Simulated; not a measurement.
# Functionals, potentials and the resistivity of NaBi (P4/mmm)

Aim: compare λ and ρ(T) of NaBi (P4/mmm) across functionals, potentials and cells. The first relaxation steps of the session are not shown, so no cell shown is the starting entry, unless a step says so.

Program: an electronic-structure code. Level of theory: DFT PBEsol, scalar-relativistic, plane waves, PAW; PAW set soft_1, in the first sound run; inputs show where later runs differ. Results are calculated unless marked as measured.

Experimental background.

“Superconducting properties and electronic structure of NaBi” (2014, arxiv:1403.3869) reports for NaBi, by low-temperature heat capacity fit (polycrystalline, slight decomposition to Bi possible): Sommerfeld coefficient γ (electronic specific heat coefficient, normal state in 500 Oe, per …) 3.4 ± 0.1 mJ/(mol K²).

This is a report of a sequence of runs, with most program output left out.

### 1. The cell after earlier relaxation steps

Symmetry: P4/mmm, No. 123, tetragonal system. The conventional cell has a = 3.382 Å, b = 3.382 Å, c = 4.842 Å, α = 90.00°, β = 90.00°, γ = 90.00°. Na has 4 Na at 3.38 Å and 8 Bi at 3.40 Å nearest. Nearest to Bi lie 4 Bi at 3.38 Å and 8 Na at 3.40 Å. Farther neighbours are not listed.

### 2. Tight relaxation

Residual forces and stress shift phonon frequencies, so the cell is relaxed again, with tight thresholds and the mesh and smearing of this input. Earlier relaxation steps are not shown.

File input.yaml:

```yaml
crystal:
  lattice:
    - [3.3819289165, 0.0, 0.0]
    - [0.0, 3.3819289165, 0.0]
    - [0.0, 0.0, 4.8416274914]
  atoms:
    - { symbol: Na, position: [0.5, 0.5, 0.5] }
    - { symbol: Bi, position: [0.0, 0.0, 0.0] }
kpoints:
  mp_grid: { grid: [8, 8, 6] }
hamiltonian:
  xc: pbesol
  pseudopotentials: { kind: paw, paw: { folder: soft_1 }, xc_functional: pbe }
scf:
  occupations: { method: methfessel_paxton, width: 0.2 }
output:
  forces: true
  stress: true
  eigenvalues: true
relax:
  adjacent_minimum: "off"
  f_tol: 0.001
  max_steps: 60
  cell: { stress_tol: 0.01 }
```

Launch:

```
$ dft run input.yaml --threads 16 --pin off --max-ram 92160MiB --backend cuda --events-out ev --progress --plain --runs-dir out --max-vram 78GiB
```

Run time: 2.1 s. Hardware: 1 × NVIDIA GB200 with 16 threads of Arm Neoverse V2, shared host; peak memory 1.1 GiB; 4.7 s of CPU time.

Little changed from the start: no atom moved by 0.005 Å and no cell edge by 0.1 %.

This step gave:

```yaml
pressure: -0.001968 GPa
volume_per_atom: 27.68 Å³/atom
metallic_on_mesh: yes
gap_on_the_k_mesh: 0 eV
```

The largest force is now zero by symmetry and the largest stress component 0.0040 GPa.

### 3. Relaxing tightly for phonons (LDA, PAW)

The cell is relaxed at this level, with tight thresholds.

This step: DFT LDA, scalar-relativistic, plane waves, PAW; PAW set soft_1.

input.yaml, as its differences from that of step 2:

```diff
@@ -11,3 +11,3 @@
 hamiltonian:
-  xc: pbesol
+  xc: lda
   pseudopotentials: { kind: paw, paw: { folder: soft_1 }, xc_functional: pbe }
```

Total energies of two functionals don't compare.

Wall time 3.4 s (1 × NVIDIA GB200 with 16 threads); peak memory 1.1 GiB; 8.3 s of CPU time.

Step by step:

| step | energy less that of the first step (eV) | largest force component (eV/Å) | pressure (GPa) | volume (Å³) |
| --- | --- | --- | --- | --- |
| 1 | 0.0000 | 0.0000 | -1.44 | 55.38 |
| 2 | -0.0107 | 0.0000 | -0.30 | 53.48 |
| 3 | -0.0116 | 0.0000 | 0.03 | 52.93 |
| 4 | -0.0117 | 0.0000 | 0.02 | 52.92 |
| 5 | -0.0117 | 0.0000 | 0.00 | 52.94 |
| 6 | -0.0116 | 0.0000 | 0.00 | 52.94 |

The log counts 1 steps on a newly chosen plane-wave basis, not all of them marked here; energy and pressure can jump at such steps.

| conventional cell, symmetrised | before | after | change |
| --- | --- | --- | --- |
| a (Å) | 3.382 | 3.345 | -1.1 % |
| b (Å) | 3.382 | 3.345 | -1.1 % |
| c (Å) | 4.842 | 4.731 | -2.3 % |
| volume (Å³/atom) | 27.69 | 26.47 | -4.4 % |

Final coordinates:

```xyz
2
Lattice="3.3451 0.0000 0.0000 0.0000 3.3451 0.0000 0.0000 0.0000 4.7308" Properties=species:S:1:pos:R:3 pbc="T T T"
Na    1.6726    1.6726    2.3654
Bi    0.0000    0.0000    0.0000
```

Numbers from this step:

| Item | Value |
| --- | --- |
| pressure | 2.78e-4 GPa |
| volume per atom | 26.47 Å³/atom |

The largest force is now zero by symmetry and the largest stress component 0.0014 GPa, small enough for phonons.

### 4. Electron–phonon run: LDA at its own relaxed cell

The functional sets the lattice constant, the bands and the force constants.

File input.yaml:

```yaml
crystal:
  lattice:
    - [3.3451308001, 0.0, 0.0]
    - [0.0, 3.3451308001, 0.0]
    - [0.0, 0.0, 4.7307917526]
  atoms:
    - { symbol: Na, position: [0.5, 0.5, 0.5] }
    - { symbol: Bi, position: [0.0, 0.0, 0.0] }
kpoints:
  mp_grid: { grid: [12, 12, 9] }
hamiltonian:
  xc: lda
  pseudopotentials: { kind: paw, paw: { folder: soft_1 }, xc_functional: pbe }
scf:
  occupations: { method: methfessel_paxton, width: 0.2 }
output:
  eigenvalues: true
phonons:
  method: dfpt
  qmesh: [4, 4, 3]
  temperatures: { t_max: 1000, t_step: 50 }
  qpath:
    path:
      - [[0.0, 0.0, 0.0], [0.0, 0.5, 0.0], [0.5, 0.5, 0.0], [0.0, 0.0, 0.0], [0.0, 0.0, 0.5], [0.0, 0.5, 0.5], [0.5, 0.5, 0.5], [0.0, 0.0, 0.5]]
      - [[0.0, 0.5, 0.0], [0.0, 0.5, 0.5]]
    npoints: 6
  electrical_resistivity:
    mesh: [16, 16, 12]
    temperatures: [20.0, 50.0, 80.0, 100.0, 150.0, 200.0, 273.0, 300.0, 400.0, 500.0, 600.0, 800.0]
  superconductivity: { mesh: [16, 16, 12], eliashberg_equations: false }
```

The job ended after 17 s (1 × NVIDIA GB200 with 16 threads; peak memory 3 GiB).

The run ended with an error.

The program's message: “electrical resistivity: the phonon self-energy gives or leaves a mode of imaginary frequency on the scattering mesh, on its own coarse k mesh or nearer the zone's centre than that mesh's first points: …”

The self-energy step leaves a mode imaginary somewhere between the solved wavevectors, and the run stops; that can be an artefact of the interpolation at long waves.

### 5. Resistivity: LDA at its own relaxed cell, phonons by Fourier interpolation alone

The run is repeated with Fourier-interpolated phonons, which need no self-energy step.

input.yaml, as its differences from that of step 4:

```diff
@@ -30 +30,2 @@
   superconductivity: { mesh: [16, 16, 12], eliashberg_equations: false }
+  electron_occupations: "off"
```

The job ended after 6.7 s (1 × NVIDIA GB200 with 16 threads; peak memory 1.8 GiB).

The run ended with an error.

The program's message: “electrical resistivity: the mode of lowest frequency at the wavevector [0.2500, -0.5000, -0.5000] is imaginary, -8.71 cm⁻¹ (written negative): every mode at the wavevectors of the force constants' own …”

The run stops because a mode is imaginary on the scattering mesh, where no scattering rate is defined; denser k meshes, other smearings and, between solved wavevectors, finer q meshes show whether the instability is real.

### 6. Relaxing tightly for phonons (PBEsol, PseudoDojo norm-conserving pseudopotentials)

This step: DFT PBEsol, scalar-relativistic, plane waves, PseudoDojo norm-conserving pseudopotentials.

File input.yaml:

```yaml
crystal:
  lattice:
    - [3.3819289165, 0.0, 0.0]
    - [0.0, 3.3819289165, 0.0]
    - [0.0, 0.0, 4.8416274914]
  atoms:
    - { symbol: Na, position: [0.5, 0.5, 0.5] }
    - { symbol: Bi, position: [0.0, 0.0, 0.0] }
kpoints:
  mp_grid: { grid: [8, 8, 6] }
hamiltonian:
  xc: pbesol
  pseudopotentials: { kind: nc, accuracy: standard }
scf:
  occupations: { method: methfessel_paxton, width: 0.2 }
output:
  forces: true
  stress: true
  eigenvalues: true
relax:
  adjacent_minimum: "off"
  f_tol: 0.001
  max_steps: 60
  cell: { stress_tol: 0.01 }
```

The job ended after 1.9 s (1 × NVIDIA GB200 with 16 threads; peak memory 1 GiB).

Little changed from the start: no atom moved by 0.005 Å and no cell edge by 0.1 %.

This step gave:

* pressure: -0.007754 GPa
* volume per atom: 27.66 Å³/atom

The largest force is now zero by symmetry and the largest stress component 0.0081 GPa, small enough for phonons.

### 7. Resistivity: PseudoDojo files

Another set of potentials is tried, at its own relaxed cell, which can differ from that of the runs before.

File input.yaml:

```yaml
crystal:
  lattice:
    - [3.3803515227, 0.0, 0.0]
    - [0.0, 3.3803515227, 0.0]
    - [0.0, 0.0, 4.8407688716]
  atoms:
    - { symbol: Na, position: [0.5, 0.5, 0.5] }
    - { symbol: Bi, position: [0.0, 0.0, 0.0] }
kpoints:
  mp_grid: { grid: [12, 12, 9] }
hamiltonian:
  xc: pbesol
  pseudopotentials: { kind: nc, accuracy: standard }
scf:
  occupations: { method: methfessel_paxton, width: 0.2 }
output:
  eigenvalues: true
phonons:
  method: dfpt
  qmesh: [4, 4, 3]
  temperatures: { t_max: 1000, t_step: 50 }
  qpath:
    path:
      - [[0.0, 0.0, 0.0], [0.0, 0.5, 0.0], [0.5, 0.5, 0.0], [0.0, 0.0, 0.0], [0.0, 0.0, 0.5], [0.0, 0.5, 0.5], [0.5, 0.5, 0.5], [0.0, 0.0, 0.5]]
      - [[0.0, 0.5, 0.0], [0.0, 0.5, 0.5]]
    npoints: 6
  electrical_resistivity:
    mesh: [16, 16, 12]
    temperatures: [20.0, 50.0, 80.0, 100.0, 150.0, 200.0, 273.0, 300.0, 400.0, 500.0, 600.0, 800.0]
  superconductivity: { mesh: [16, 16, 12], eliashberg_equations: false }
```

Wall time 26 s (1 × NVIDIA GB200 with 16 threads); peak memory 2.9 GiB.

The run ended with an error.

The program's message: “electrical resistivity: the mode of lowest frequency at the wavevector [0.2500, -0.5000, -0.5000] is imaginary, -22.10 cm⁻¹ (written negative): the force constants describe an unstable lattice; relax …”

The run stops because a mode is imaginary on the scattering mesh, where no scattering rate is defined; denser k meshes, other smearings and, between solved wavevectors, finer q meshes show whether the instability is real.

### 8. Resistivity: finite displacements

Finite displacements in a supercell are the other road to force constants and couplings; here with the base functional.

This step: DFT PBEsol, scalar-relativistic, plane waves, PAW; PAW set soft_1.

input.yaml, as its differences from that of step 7:

```diff
@@ -2,5 +2,5 @@
   lattice:
-    - [3.3803515227, 0.0, 0.0]
-    - [0.0, 3.3803515227, 0.0]
-    - [0.0, 0.0, 4.8407688716]
+    - [3.3817326443, 0.0, 0.0]
+    - [0.0, 3.3817326443, 0.0]
+    - [0.0, 0.0, 4.8411484311]
   atoms:
@@ -12,3 +12,3 @@
   xc: pbesol
-  pseudopotentials: { kind: nc, accuracy: standard }
+  pseudopotentials: { kind: paw, paw: { folder: soft_1 }, xc_functional: pbe }
 scf:
@@ -18,4 +18,4 @@
 phonons:
-  method: dfpt
-  qmesh: [4, 4, 3]
+  method: fd
+  supercell: [4, 4, 3]
   temperatures: { t_max: 1000, t_step: 50 }
```

The job ended after 27 s (1 × NVIDIA GB200 with 16 threads; peak memory 11 GiB).

The run ended with an error.

The program's message: “electrical resistivity: the mode of lowest frequency at the wavevector [0.2500, -0.5000, -0.5000] is imaginary, -24.04 cm⁻¹ (written negative): the force constants describe an unstable lattice; relax …”

The run stops because a mode is imaginary on the scattering mesh, where no scattering rate is defined; denser k meshes, other smearings and, between solved wavevectors, finer q meshes show whether the instability is real.

(Part 1 of 2 ends here.)

[Logs are printed without paths, hosts, clocks, repeated set-up lines and the standing remarks that a program may print on its own settings, such as how far it seeks lower states.]

[Hosts, paths, dates, database ids (printed as entryN), source tags and the programs' standing remarks are cut or masked in the printed files.]
